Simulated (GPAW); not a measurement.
Two runs on MgS (P6_3mc).

The structure is hexagonal, space group P6_3mc (No. 186). Conventional cell: a = 4.035 Å, b = 4.035 Å, c = 6.432 Å, α = 90.00°, β = 90.00°, γ = 120.00°. Mg has 4 S at 2.45 to 2.47 Å nearest. S has 4 Mg at 2.45 to 2.47 Å nearest. Farther neighbours and most contacts between anions are not listed.

```xyz
4
Lattice="4.0346 0.0000 0.0000 -2.0173 3.4941 0.0000 0.0000 0.0000 6.4323" Properties=species:S:1:pos:R:3 pbc="T T T"
Mg    2.0173    1.1647    3.1888
Mg    0.0000    2.3294    6.4050
S     0.0000    2.3294    2.4394
S     2.0173    1.1647    5.6556
```

The cell and positions are those that the Materials Project relaxed with its own functionals (PBE, PBE+U or r2SCAN), kept fixed. This is not the form that MgS usually takes at ambient conditions.

The first (GPAW, G0W0 on LDA, PAW, 3×3×2 mesh, 141 bands, screening to 78 eV, Godby-Needs plasmon pole) moved the gap on the mesh from 3.15 eV to 4.75 eV.

What gap does the second give (GPAW, G0W0 on LDA, PAW, 3×3×2 mesh, 141 bands, screening to 78 eV, full frequency, Hilbert transform)?

4.75 eV, that is −0.01 eV from the first. These two treatments agree here; that need not hold for other pole counts or grids.

These stock PAW sets were not made for GW.

In the G0W0 run levels were corrected at 1 k point alone, so a gap called «on the mesh» is the least over those, and an edge elsewhere would be missed.

Measured cost of this study's runs, whether or not they are used above (GPAW, LDA, MgS, 4 atoms, cutoff 450 eV), all on 4 MPI ranks of Arm Neoverse V2, shared host:

| run | k-mesh | bands | screening cutoff | frequencies | wall time |
| --- | --- | --- | --- | --- | --- |
| SCF | 6×6×4 | – | – | – | 5 s |
| states at fixed density | 3×3×2 | 315 | – | – | 16 s |
| G0W0 | 3×3×2 | 141 | 78 eV | plasmon pole | 9.1 s |
| G0W0 | 3×3×2 | 141 | 78 eV | full frequency | 31 s |

Each time is that of one step. Some steps read the files of earlier runs, which need not all be listed here.

[Paths, hosts, dates, memory and timing lines, banners, echoed tables and standing remarks are left out of the program output.]

[Logs are printed without paths, hosts, clocks, repeated set-up lines and the standing remarks that a program may print on its own settings, such as how far it seeks lower states.]

[Runs of the session that timed out or met a known fault of the program may be left out.]

[Hosts, paths, dates, database ids (printed as entryN), source tags and the programs' standing remarks are cut or masked in the printed files.]
